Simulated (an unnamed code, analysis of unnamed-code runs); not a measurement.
## Ge_Si (+1) in a 72-atom cell of SiO2 (P3_121)

One charge state (+1) of a substitutional impurity in SiO2 (P3_121), run in a cell of 72 host atoms with 1 Si taken out and 1 Ge put in.

Calculated with the unnamed code; plane-wave PAW DFT, PBE; relaxation and single points of a defect supercell at fixed charge in a uniform background.

### Step 1. The starting structure

The cell holds 72 atoms: 23 Si, 48 O and 1 Ge. Its edges and angles: a = 10.042 Å, b = 10.042 Å, c = 11.019 Å, α = 90.0°, β = 90.0°, γ = 120.0°. It derives from SiO2 (space group P3_121). Nearest the centre at fractional (0.262, 0.262, 0.500): Ge10 at 0.00 Å, O14 at 1.63 Å, O9 at 1.63 Å, O4 at 1.63 Å, O16 at 1.63 Å, Si12 at 3.12 Å, Si30 at 3.12 Å, Si2 at 3.12 Å. The cell carries charge +1.

Known beforehand: the electronic dielectric constant, (2.49, 2.49, 2.52), and the static one, (4.64, 4.64, 4.86), computed on the host (DFPT, PBEsol, on the r2SCAN cell), and a cell off the functional's own equilibrium shifts the ionic part.

The cell's shortest repeat is 10.0 Å.

The total moment is held at 1 μB.

### Step 2. Relaxing the atoms, PBE

Random displacements of about 0.05 Å break the site symmetry at the start, so that the relaxation can reach a distorted minimum if there is one. Forces are taken at the zone centre alone. The cell holds 1 electron fewer than the neutral one, with a uniform background that keeps it neutral on the whole. The electron count is odd, so at least one spin is unpaired; this run locks the moment at 1 μB.

Contents of qp1_M1.relax_smeared/input.yaml:

```yaml
crystal:
  lattice:
    - [10.04161212, 0.0, 0.0]
    - [-5.02080606, 8.69629119, 0.0]
    - [0.0, 0.0, 11.01850023]
  atoms:
    - { symbol: Si, position: [0.26176461, 0.26176461, 0.0] }
    - { symbol: Si, position: [0.0, 0.23823539, 0.33333333] }
    - { symbol: Si, position: [0.23823539, 0.0, 0.16666667] }
    - { symbol: O, position: [0.1279374, 0.20722399, 0.39723509] }
    - { symbol: O, position: [0.29277601, 0.42071341, 0.06390176] }
    - { symbol: O, position: [0.07928659, 0.3720626, 0.23056842] }
    - { symbol: O, position: [0.20722399, 0.1279374, 0.10276491] }
    - { symbol: O, position: [0.3720626, 0.07928659, 0.26943158] }
    - { symbol: O, position: [0.42071341, 0.29277601, 0.43609824] }
    - { symbol: Ge, position: [0.26176461, 0.26176461, 0.5] }
    - { symbol: Si, position: [0.0, 0.23823539, 0.83333333] }
    - { symbol: Si, position: [0.23823539, 0.0, 0.66666667] }
    - { symbol: O, position: [0.1279374, 0.20722399, 0.89723509] }
    - { symbol: O, position: [0.29277601, 0.42071341, 0.56390176] }
    - { symbol: O, position: [0.07928659, 0.3720626, 0.73056842] }
    - { symbol: O, position: [0.20722399, 0.1279374, 0.60276491] }
    - { symbol: O, position: [0.3720626, 0.07928659, 0.76943158] }
    - { symbol: O, position: [0.42071341, 0.29277601, 0.93609824] }
    - { symbol: Si, position: [0.26176461, 0.76176461, 0.0] }
    - { symbol: Si, position: [0.0, 0.73823539, 0.33333333] }
    - { symbol: Si, position: [0.23823539, 0.5, 0.16666667] }
    - { symbol: O, position: [0.1279374, 0.70722399, 0.39723509] }
    - { symbol: O, position: [0.29277601, 0.92071341, 0.06390176] }
    - { symbol: O, position: [0.07928659, 0.8720626, 0.23056842] }
    - { symbol: O, position: [0.20722399, 0.6279374, 0.10276491] }
    - { symbol: O, position: [0.3720626, 0.57928659, 0.26943158] }
    - { symbol: O, position: [0.42071341, 0.79277601, 0.43609824] }
    - { symbol: Si, position: [0.26176461, 0.76176461, 0.5] }
    - { symbol: Si, position: [0.0, 0.73823539, 0.83333333] }
    - { symbol: Si, position: [0.23823539, 0.5, 0.66666667] }
    - { symbol: O, position: [0.1279374, 0.70722399, 0.89723509] }
    - { symbol: O, position: [0.29277601, 0.92071341, 0.56390176] }
    - { symbol: O, position: [0.07928659, 0.8720626, 0.73056842] }
    - { symbol: O, position: [0.20722399, 0.6279374, 0.60276491] }
    - { symbol: O, position: [0.3720626, 0.57928659, 0.76943158] }
    - { symbol: O, position: [0.42071341, 0.79277601, 0.93609824] }
    - { symbol: Si, position: [0.76176461, 0.26176461, 0.0] }
    - { symbol: Si, position: [0.5, 0.23823539, 0.33333333] }
    - { symbol: Si, position: [0.73823539, 0.0, 0.16666667] }
    - { symbol: O, position: [0.6279374, 0.20722399, 0.39723509] }
    - { symbol: O, position: [0.79277601, 0.42071341, 0.06390176] }
    - { symbol: O, position: [0.57928659, 0.3720626, 0.23056842] }
    - { symbol: O, position: [0.70722399, 0.1279374, 0.10276491] }
    - { symbol: O, position: [0.8720626, 0.07928659, 0.26943158] }
    - { symbol: O, position: [0.92071341, 0.29277601, 0.43609824] }
    - { symbol: Si, position: [0.76176461, 0.26176461, 0.5] }
    - { symbol: Si, position: [0.5, 0.23823539, 0.83333333] }
    - { symbol: Si, position: [0.73823539, 0.0, 0.66666667] }
    - { symbol: O, position: [0.6279374, 0.20722399, 0.89723509] }
    - { symbol: O, position: [0.79277601, 0.42071341, 0.56390176] }
    - { symbol: O, position: [0.57928659, 0.3720626, 0.73056842] }
    - { symbol: O, position: [0.70722399, 0.1279374, 0.60276491] }
    - { symbol: O, position: [0.8720626, 0.07928659, 0.76943158] }
    - { symbol: O, position: [0.92071341, 0.29277601, 0.93609824] }
    - { symbol: Si, position: [0.76176461, 0.76176461, 0.0] }
    - { symbol: Si, position: [0.5, 0.73823539, 0.33333333] }
    - { symbol: Si, position: [0.73823539, 0.5, 0.16666667] }
    - { symbol: O, position: [0.6279374, 0.70722399, 0.39723509] }
    - { symbol: O, position: [0.79277601, 0.92071341, 0.06390176] }
    - { symbol: O, position: [0.57928659, 0.8720626, 0.23056842] }
    - { symbol: O, position: [0.70722399, 0.6279374, 0.10276491] }
    - { symbol: O, position: [0.8720626, 0.57928659, 0.26943158] }
    - { symbol: O, position: [0.92071341, 0.79277601, 0.43609824] }
    - { symbol: Si, position: [0.76176461, 0.76176461, 0.5] }
    - { symbol: Si, position: [0.5, 0.73823539, 0.83333333] }
    - { symbol: Si, position: [0.73823539, 0.5, 0.66666667] }
    - { symbol: O, position: [0.6279374, 0.70722399, 0.89723509] }
    - { symbol: O, position: [0.79277601, 0.92071341, 0.56390176] }
    - { symbol: O, position: [0.57928659, 0.8720626, 0.73056842] }
    - { symbol: O, position: [0.70722399, 0.6279374, 0.60276491] }
    - { symbol: O, position: [0.8720626, 0.57928659, 0.76943158] }
    - { symbol: O, position: [0.92071341, 0.79277601, 0.93609824] }
  host:
    repeats: [2, 2, 2]
    atoms:
      - { symbol: Si, position: [0.52352922, 0.52352922, 0.0] }
      - { symbol: Si, position: [0.0, 0.47647078, 0.66666667] }
      # ... 7 more atoms of the perfect host
total_charge: 1
basis:
  ecutwfc: 420
  xc_grid: 2
hamiltonian:
  xc: pbe
  pseudopotentials: { kind: paw, paw: { folder: soft_1 } }
kpoints:
  mp_grid: { grid: [1, 1, 1] }
magnetization:
  spin_polarized: true
  initial_magnetization: 1
  spin_locking: { lock_magnetization: hard }
scf:
  occupations: { method: fermi_dirac, width: 0.01 }
  max_iter: 80
output:
  forces: true
  charged_corrections:
    epsilon: [2.49, 2.49, 2.52]
    static_epsilon: [4.64, 4.64, 4.86]
    defect_position: [0.261765, 0.261765, 0.5]
relax:
  f_tol: 0.01
  max_steps: 80
  random_displacement: { amplitude: 0.05, seed: 8219 }
checkpoint:
  write: "../qp1_M1.relax_smeared.run"
  compress: false
  write_wavefunctions: true
  write_every: 100000
```

Launch:

```
> dft run input.yaml --threads 4 --pin off --max-ram 7536MiB --backend cpu --events-out ev --progress --plain --runs-dir out
```

Numbers of over 12 decimals in the logs are rounded to 6 here.

What it wrote:

```text
[... repeated set-up lines and file paths are left out, and long positions are rounded to six places ...]
Engine: dft, aarch64-unknown-linux-gnu
Pseudopotentials: kind: paw
Pseudopotential: Si, paw, valence charge 4, recommended cutoff 420 eV (normal), soft_1/Si.paw
Pseudopotential: O, paw, valence charge 6, recommended cutoff 420 eV (normal), soft_1/O.paw
Pseudopotential: Ge, paw, valence charge 14, recommended cutoff 420 eV (normal), soft_1/Ge.paw
Functional definition: PBE
  parameter kappa = 0.804
  parameter beta = 0.066725
  exchange = pbe_x(kappa = kappa, mu = beta*pi^2/3)
  correlation = pbe_c(beta = beta)
Crystal: 72 atoms, lattice volume = 962.188 Å³
Basis set: ecut = 420 eV, 18793 PW (Γ), exchange–correlation on 144×144×150 points (8 copies of the dense FFT grid, shifted against one another)
Bands: 269, of which v1, the nominal top of the filled ones, is band 197 counted from 1 (196 counted from 0)
Symmetry: 1 space group operations
k-points: 1
Non-local potential: Si, projectors of the file, l = 0: 2, l = 1: 2, l = 2: 1
Non-local potential: O, projectors of the file, l = 0: 2, l = 1: 2, l = 2: 1
Non-local potential: Ge, projectors of the file, l = 0: 2, l = 1: 2, l = 2: 3, l = 3: 1
PAW form: soft (Blöchl's): semilocal exchange-correlation on the pseudo side does not see the compensation charge
PAW one-centre angular grid: Si, 110 points (default); XC on 64 Gauss nodes
PAW one-centre angular grid: O, 110 points (default); XC on 64 Gauss nodes
PAW one-centre angular grid: Ge, 590 points (default); XC on 64 Gauss nodes
Initial density: superposition of atomic densities (chi_scale 0.1, normalization cell, long waves kept (reshape's long-wave potential 0.35 eV rms))
Starting moments: Σ|m| = 1 μB on 72 of 72 sites
Initial wavefunctions: pseudopotential atomic-orbital guess
Functional: x = pbe(κ = 0.804, μ = 0.219515), c = pbe(β = 0.066725)
SCF iter   1: F=—  HF=-46275.044545 eV  |F-HF|=—  |Δ(HF+E_count)|=         —  Δρ=6.66e-2 (↑6.66e-2 ↓6.65e-2)  dr2=1.53e2  dr2_m=2.79e-1  M=1.000 μB ∫|m|=1.034 μB  β_m=0.30  ethr=3.10e-3  ⟨swp⟩=6.0  Hψ=2396  notcnv=0  defer=69
preconditioner: auto → Resta (q_TF=auto, 2.350 Å⁻¹)  ε∞=2.7  [insulator: Δε(μ)=0.138 eV  Ē_g=17.711 eV  σ=0.010 eV  W_gap=1.00  n_scr=212 (ndim 8)  ℏωp=23.4 eV  f_vac=0.017  D(μ)=0.21/eV (n_scr^D=0)  ε∞_Penn≈2.7]
spin=Collinear: Resta preconditioning applied to the charge; magnetization (m = ρ↑ − ρ↓) channel mixes plain (no charge-response kernel on spin).
SCF iter   2: F=—  HF=-46239.424785 eV  |F-HF|=—  |Δ(HF+E_count)|=    3.56e1  Δρ=3.07e-2 (↑3.02e-2 ↓3.07e-2)  dr2=3.42e1  dr2_m=1.03e-1  M=1.000 μB ∫|m|=1.055 μB  β_m=0.41  ethr=3.10e-3  ⟨swp⟩=3.0  Hψ=1038  notcnv=0  defer=132
SCF iter   3: F=—  HF=-46232.383552 eV  |F-HF|=—  |Δ(HF+E_count)|=    7.04e0  Δρ=1.99e-2 (↑1.36e-2 ↓1.99e-2)  dr2=7.66e0  dr2_m=3.18e-1  M=1.000 μB ∫|m|=1.119 μB  β_m=0.43  ethr=3.10e-3  ⟨swp⟩=4.0  Hψ=826  notcnv=0  defer=132
SCF iter   4: F=—  HF=-46231.796735 eV  |F-HF|=—  |Δ(HF+E_count)|=   5.87e-1  Δρ=1.30e-2 (↑8.37e-3 ↓1.30e-2)  dr2=3.01e0  dr2_m=1.88e-1  M=1.000 μB ∫|m|=1.128 μB  β_m=0.52  ethr=1.95e-3  ⟨swp⟩=2.0  Hψ=632  notcnv=0  defer=132
SCF iter   5: F=—  HF=-46232.317336 eV  |F-HF|=—  |Δ(HF+E_count)|=   5.21e-1  Δρ=1.49e-2 (↑5.31e-3 ↓1.49e-2)  dr2=4.00e0  dr2_m=2.90e-1  M=1.000 μB ∫|m|=1.167 μB  β_m=0.41  ethr=7.65e-4  ⟨swp⟩=4.0  Hψ=817  notcnv=0  defer=132
SCF iter   6: F=—  HF=-46231.864486 eV  |F-HF|=—  |Δ(HF+E_count)|=   4.53e-1  Δρ=8.28e-3 (↑1.81e-3 ↓8.28e-3)  dr2=1.23e0  dr2_m=1.17e-1  M=1.000 μB ∫|m|=1.141 μB  β_m=0.36  ethr=7.65e-4  ⟨swp⟩=2.0  Hψ=632  notcnv=0  defer=132
SCF iter   7: F=—  HF=-46231.771632 eV  |F-HF|=—  |Δ(HF+E_count)|=   9.29e-2  Δρ=5.67e-3 (↑1.23e-3 ↓5.67e-3)  dr2=5.09e-1  dr2_m=5.95e-2  M=1.000 μB ∫|m|=1.115 μB  β_m=0.57  ethr=3.12e-4  ⟨swp⟩=3.0  Hψ=420  notcnv=0  defer=132
SCF iter   8: F=—  HF=-46231.749839 eV  |F-HF|=—  |Δ(HF+E_count)|=   2.18e-2  Δρ=3.87e-3 (↑1.09e-3 ↓3.87e-3)  dr2=2.14e-1  dr2_m=3.09e-2  M=1.000 μB ∫|m|=1.104 μB  β_m=0.58  ethr=1.29e-4  ⟨swp⟩=3.5  Hψ=588  notcnv=0  defer=132
SCF iter   9: F=—  HF=-46231.749172 eV  |F-HF|=—  |Δ(HF+E_count)|=   6.67e-4  Δρ=2.16e-3 (↑7.18e-4 ↓2.16e-3)  dr2=7.98e-2  dr2_m=8.87e-3  M=1.000 μB ∫|m|=1.098 μB  β_m=0.57  ethr=5.45e-5  ⟨swp⟩=3.0  Hψ=625  notcnv=0  defer=132
SCF iter  10: F=—  HF=-46231.755061 eV  |F-HF|=—  |Δ(HF+E_count)|=   5.89e-3  Δρ=2.14e-3 (↑5.09e-4 ↓2.14e-3)  dr2=7.17e-2  dr2_m=8.35e-3  M=1.000 μB ∫|m|=1.102 μB  β_m=0.47  ethr=2.03e-5  ⟨swp⟩=3.5  Hψ=730  notcnv=0  defer=132
SCF iter  11: F=—  HF=-46231.752052 eV  |F-HF|=—  |Δ(HF+E_count)|=   3.01e-3  Δρ=9.42e-4 (↑2.69e-4 ↓9.42e-4)  dr2=1.14e-2  dr2_m=1.95e-3  M=1.000 μB ∫|m|=1.099 μB  β_m=0.46  ethr=1.82e-5  ⟨swp⟩=2.5  Hψ=528  notcnv=0  defer=132
SCF iter  12: F=—  HF=-46231.754526 eV  |F-HF|=—  |Δ(HF+E_count)|=   2.47e-3  Δρ=1.48e-3 (↑1.94e-4 ↓1.48e-3)  dr2=3.51e-2  dr2_m=4.13e-3  M=1.000 μB ∫|m|=1.099 μB  β_m=0.35  ethr=2.90e-6  ⟨swp⟩=3.0  Hψ=703  notcnv=0  defer=132  recentre
SCF iter  13: F=—  HF=-46231.752850 eV  |F-HF|=—  |Δ(HF+E_count)|=   1.68e-3  Δρ=7.22e-4 (↑1.42e-4 ↓7.22e-4)  dr2=7.39e-3  dr2_m=1.12e-3  M=1.000 μB ∫|m|=1.100 μB  β_m=0.30  ethr=2.90e-6  ⟨swp⟩=2.5  Hψ=672  notcnv=0  defer=132
[...]
relax step   2: F+E_penalty+E_count = -46234.06761183 eV  Δ(F+E_penalty+E_count) = -2.315e0 eV  max|allowed force component| = 2.304e0 eV/Å  Δτ_max = 0.0773 Å  (15 SCF iters, dr2 threshold 1.00e-4 eV, accepted)
relax step   3: F+E_penalty+E_count = -46235.52689373 eV  Δ(F+E_penalty+E_count) = -1.459e0 eV  max|allowed force component| = 6.985e-1 eV/Å  Δτ_max = 0.1634 Å  (14 SCF iters, dr2 threshold 1.00e-4 eV, accepted)
relax step   4: F+E_penalty+E_count = -46235.55697579 eV  Δ(F+E_penalty+E_count) = -3.008e-2 eV  max|allowed force component| = 1.669e-1 eV/Å  Δτ_max = 0.1641 Å  (13 SCF iters, dr2 threshold 4.48e-5 eV, accepted)
relax step   5: F+E_penalty+E_count = -46235.56770117 eV  Δ(F+E_penalty+E_count) = -1.073e-2 eV  max|allowed force component| = 3.299e-2 eV/Å  Δτ_max = 0.0516 Å  (15 SCF iters, dr2 threshold 1.74e-6 eV, accepted)
relax step   6: F+E_penalty+E_count = -46235.56837898 eV  Δ(F+E_penalty+E_count) = -6.778e-4 eV  max|allowed force component| = 2.538e-2 eV/Å  Δτ_max = 0.0181 Å  (15 SCF iters, accepted)
relax step   7: F+E_penalty+E_count = -46235.56849576 eV  Δ(F+E_penalty+E_count) = -1.168e-4 eV  max|allowed force component| = 1.866e-2 eV/Å  Δτ_max = 0.0053 Å  (13 SCF iters, accepted)
relax step   8: F+E_penalty+E_count = -46235.56858806 eV  Δ(F+E_penalty+E_count) = -9.230e-5 eV  max|allowed force component| = 2.811e-3 eV/Å  Δτ_max = 0.0022 Å  (8 SCF iters, dr2 threshold 1.88e-7 eV, accepted)
[...]
relax step   9: F+E_penalty+E_count = -46235.56858807 eV  Δ(F+E_penalty+E_count) = -2.954e-9 eV  max|allowed force component| = 2.809e-3 eV/Å  Δτ_max = 0.0000 Å  (2 SCF iters, accepted)
NSCF: frozen V_eff on 1 k-points
the band table was solved once a step of the walk had ended and its energy, with any forces and stress, was formed, with the checks that follow a solve (2614 applications of the Hamiltonian). They found nothing against the state; [...]
SCF converged after 2 iterations
Magnetization: 1.0000 μB (197.0000 up, 196.0000 down)
Absolute magnetization: 1.1051 μB (∫|ρ↑−ρ↓|, with the PAW one-centre terms)
Spin contamination: 0.0003 ħ² per cell (⟨S²⟩ above its minimum at these occupations)
Per-site moments (μB) at R_I (Å): [(-0.000460235, 0.671162), (-0.000237868, 0.670096), (-0.000371169, 0.670210), [... 69 left out ...]
Free energy (F): -46235.568588 eV
Harris-Foulkes:  -46235.568588 eV  (|F-HF|=1.04e-9)
Internal energy: -46235.554461 eV  (E = F + TS)
E sigma→0 (E₀):  -46235.561524 eV
Entropy (-TS):   -0.014127 eV (-0.196 meV/atom)
Fermi energy:    2.017147 (↑ 4.690801, ↓ 2.016878) eV
--- Per-component energies (eV) ---
  E_band       = -2028.566208
  E_kinetic    = 9331.289413
  E_local      = -27193.464041  (includes V_loc(G=0)·N_el)
  E_nonlocal   = 3236.389626
  E_hartree    = 10324.130528
  E_xc         = -4816.072034
  E_vxc        = -5562.519515  (∫ρ·V_xc dr)
  E_paw        = -21650.279088  (= ΣΔE_a)
  E_vpaw       = -2488.562783  (= ΣTr[D̂ρ^β])
  E_aug_tail   = 0.039925  (compensation charges beyond the density's cutoff)
  E_ewald      = -15467.588790
  E_smearing   = -0.014127  (= −TS)
  E_closure    = 0.000000  (closes the sum)
  E_deformation_potential = 11.263923  (in the stress; not in F)
  Σ components = -46235.568588   (vs F -46235.568588, Δ=0.00e0)
--- Forces (eV/Å), atoms counted from 1 ---
  atom   1  Si     0.00084587     0.00134154    -0.00084746
  atom   2  Si    -0.00012760     0.00060824    -0.00070479
  [... 1 atom left out ...]
  atom   4  O      0.00007291    -0.00021179     0.00076767
  [... 3 atoms left out ...]
  atom   8  O      0.00021759    -0.00046124     0.00010264
  atom   9  O      0.00022697     0.00006013     0.00023434
  atom  10  Ge     0.00019609    -0.00142549     0.00033700
  [... 1 atom left out ...]
  atom  12  Si     0.00015048    -0.00025663     0.00014039
  [... 1 atom left out ...]
  atom  14  O      0.00006315     0.00057605    -0.00035285
  [... 1 atom left out ...]
  atom  16  O     -0.00066934     0.00042650    -0.00089251
  [... 13 atoms left out ...]
  atom  30  Si     0.00072108     0.00035972     0.00103153
  [... 7 atoms left out ...]
  atom  38  Si     0.00066428     0.00076281     0.00055207
  [... 34 atoms left out ...]
  max |Σ_I F_I| component: 2.47e-6 eV/Å
--- Charged-cell corrections in eV (Makov–Payne, q = +1.000 e, ε = [4.640, 4.640, 4.860]) ---
  F (periodic)     = -46235.568588  (uncorrected; the corrections below are reported, never added to it)
  E_corr1          = +0.439665  (monopole, q²α_M/2ε̄L, of the cell on which ε is isotropic)
  F Makov-Payne    = -46235.128923  (F + E_corr1; no measured alignment; for a localised charge, not one spread in a band: unchecked)
  no potential alignment in this run, which stands beside a crystal: run the host's input off dft write-host-input, and read the two finished runs by dft place-levels (neither reads a slab, a wire or a sheet, whose cell leaves a vacuum)
--- Band table (eV) ---
  k-point 0 ↑: bands = ["-21.3369", "-21.3190", "-21.3149", "-21.0673", [... 261 left out ...] "13.5825", "13.5981", "13.6227", "13.6243"]
  k-point 0 ↓: bands = ["-21.3364", "-21.3185", "-21.3140", "-21.0674", [... 261 left out ...] "13.5909", "13.6064", "13.6313", "13.6334"]
--- Relaxed structure (9 steps of the walk, 9 accepted, 0 SCFs on fresh bases) ---
  F+E_penalty+E_count = -46235.56858807 eV   max|allowed force component| = 2.809e-3 eV/Å
  atoms:
    - { symbol: Si, position: [0.264562, 0.264220, -0.000231] }
    - { symbol: Si, position: [0.001392, 0.235794, 0.329790] }
    [... 1 atom left out ...]
    - { symbol: O, position: [0.131820, 0.199159, 0.381798] }
    [... 3 atoms left out ...]
    - { symbol: O, position: [0.373394, 0.080230, 0.272333] }
    - { symbol: O, position: [0.443561, 0.297896, 0.443917] }
    - { symbol: Ge, position: [0.267209, 0.266886, 0.499765] }
    [... 1 atom left out ...]
    - { symbol: Si, position: [0.236140, 0.001076, 0.669752] }
    [... 1 atom left out ...]
    - { symbol: O, position: [0.298199, 0.443235, 0.555598] }
    [... 1 atom left out ...]
    - { symbol: O, position: [0.199522, 0.131515, 0.617748] }
    [... 13 atoms left out ...]
    - { symbol: Si, position: [0.238232, 0.507741, 0.666338] }
    [... 7 atoms left out ...]
    - { symbol: Si, position: [0.508059, 0.237903, 0.333187] }
    [... 34 atoms left out ...]
```

Run time: 2.3 min. Hardware: 4 threads of Arm Neoverse V2, shared host; peak memory 1.8 GiB.

The steps of the relaxation:

```csv
step,energy less that of the first step (eV),largest force component (eV/Å)
1,0.0000,5.2855
2,-2.3150,2.3044
3,-3.7742,0.6985
4,-3.8043,0.1669
5,-3.8151,0.0330
6,-3.8157,0.0254
7,-3.8158,0.0187
8,-3.8159,0.0028
9,-3.8159,0.0028
```

The atoms that moved most (Å, from the sites as typed, ahead of the random displacement, the mean shift of all atoms taken out):

```csv
atom,dx,dy,dz,length
O14,-0.065,0.191,-0.089,0.221
O9,0.198,0.040,0.089,0.220
O16,-0.101,0.027,0.168,0.198
O4,0.074,-0.075,-0.168,0.198
O34,-0.058,0.106,0.080,0.144
O40,0.120,0.003,-0.080,0.144
O32,-0.074,0.074,-0.039,0.112
O45,0.101,-0.027,0.039,0.112
```

The largest force component ends at 0.0028 eV/Å, within the tolerance of 0.01 eV/Å. The energy fell by 3.82 eV, counted from the randomly displaced start.

Neighbours of Ge10 at the end:

```csv
atom,distance (Å)
O14,1.749
O9,1.749
O4,1.754
O16,1.754
Si2,3.146
Si12,3.146
Si30,3.163
Si38,3.163
```

(Continued in part 2 of 2.)

[Logs are printed without paths, hosts, clocks, repeated set-up lines and the standing remarks that a program may print on its own settings, such as how far it seeks lower states.]

[Hosts, paths, dates, database ids (printed as entryN), source tags and the programs' standing remarks are cut or masked in the printed files.]

[A defect's name tells the site on which it was built; relaxed atoms can leave that site.]

[For some hosts the program warned that the k-mesh of the response run may be too coarse for force constants and the static dielectric constant; such warnings are not shown here.]
